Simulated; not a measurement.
Computed results, one entry a study.

```
C (Diamond, Fd-3m): thermal expansion from first principles
1.0
     0.00000    1.76587    1.76587
     1.76587    0.00000    1.76587
     1.76587    1.76587    0.00000
C
2
Direct
  0.00000 0.00000 0.00000
  0.25000 0.25000 0.25000
# method: DFT LDA, scalar-relativistic, plane waves, PAW
# program: unnamed code
# settings of one run: cutoff 487.2 eV, 16×16×16 k-mesh, fixed occupations, search for lower states off, highest temperature 1200 K, menu sort converge, 8×8×8 q-mesh, PAW set soft 2
# cost: 8 runs, 21 min in all on 8 threads of Arm Neoverse V1, shared host (the runs of this entry)
# notes: The program’s warnings: thermal expansion settings.
# settings of these figures: LDA, 487.2 eV, k 16×16×16, q 8×8×8
# volume expansion coefficient at 298 K: 3.101 1e-6/K
# C_P at 298 K: 6.168 J/mol-atom/K
# entropy at 298 K: 2.375 J/mol-atom/K
# isothermal bulk modulus at 298 K: 455.4 GPa
# Grüneisen parameter at 298 K: 0.7686
# volume at 298 K: 5.571 Å³/atom
# principal linear expansion coefficients at 298 K: 1.034, 1.034, 1.034 1e-6/K
```

[Logs are printed without paths, hosts, clocks, repeated set-up lines and the standing remarks that a program may print on its own settings, such as how far it seeks lower states.]

[Hosts, paths, dates, database ids (printed as entryN), source tags and the programs' standing remarks are cut or masked in the printed files.]

[A step with changed settings may run another functional than the one named; its input shows which.]
